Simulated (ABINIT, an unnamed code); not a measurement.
Planning a run of ABINIT 10.8.3 on Sr2MgWO6 (Fm-3m). The input:

```
acell 3*1.0 Angstrom
rprim 
  0.000000000000 4.014636000000 4.014636000000
  4.014636000000 0.000000000000 4.014636000000
  4.014636000000 4.014636000000 0.000000000000
ntypat 4
znucl 38 12 74 8
natom 10
typat 1 1 2 3 4 4 4 4 4 4
xred 
  0.250000000000 0.250000000000 0.250000000000
  0.750000000000 0.750000000000 0.750000000000
  0.500000000000 0.500000000000 0.500000000000
  0.000000000000 -0.000000000000 0.000000000000
  0.757321000000 0.242679000000 0.757321000000
  0.242679000000 0.242679000000 0.757321000000
  0.757321000000 0.757321000000 0.242679000000
  0.757321000000 0.242679000000 0.242679000000
  0.242679000000 0.757321000000 0.242679000000
  0.242679000000 0.757321000000 0.757321000000
pp_dirpath "pseudos"
pseudos "Sr.upf, Mg.upf, W.upf, O.upf"
ecut 38
ngkpt 2 2 2
nshiftk 1
shiftk 0 0 0
kptopt 1
chksymbreak 0
istwfk *1
occopt 1
irdwfk 1
optdriver 3
nband 66
ecuteps 2.3
inclvkb 2
awtr 1
symchi 1
indata_prefix "in"
outdata_prefix "out"
tmpdata_prefix "tmp"
```

```sh
OMP_NUM_THREADS=1 mpirun -n 4 abinit run.abi > log
```

Q: How long will it take on 4 MPI ranks of Arm Neoverse N1, shared host, and how much memory?

It took 29 s; on shared hardware allow 14 s to 57 s. Peak host memory was 1.8 GiB.

[Paths, hosts, dates, memory and timing lines, banners, echoed tables and standing remarks are left out of the program output.]

[Logs are printed without paths, hosts, clocks, repeated set-up lines and the standing remarks that a program may print on its own settings, such as how far it seeks lower states.]

[Runs of the session that timed out or met a known fault of the program may be left out.]

[Hosts, paths, dates, database ids (printed as entryN), source tags and the programs' standing remarks are cut or masked in the printed files.]

[G0W0 gaps are taken among the corrected bands and points alone; a level outside them can change the order at an edge.]

[Where the unnamed code stands beside ABINIT at settings called matched, ABINIT's density can come from a denser mesh and the files from another edition; pairs whose starting gaps differed by over 0.03 eV were left out, so agreement reads better than it is.]
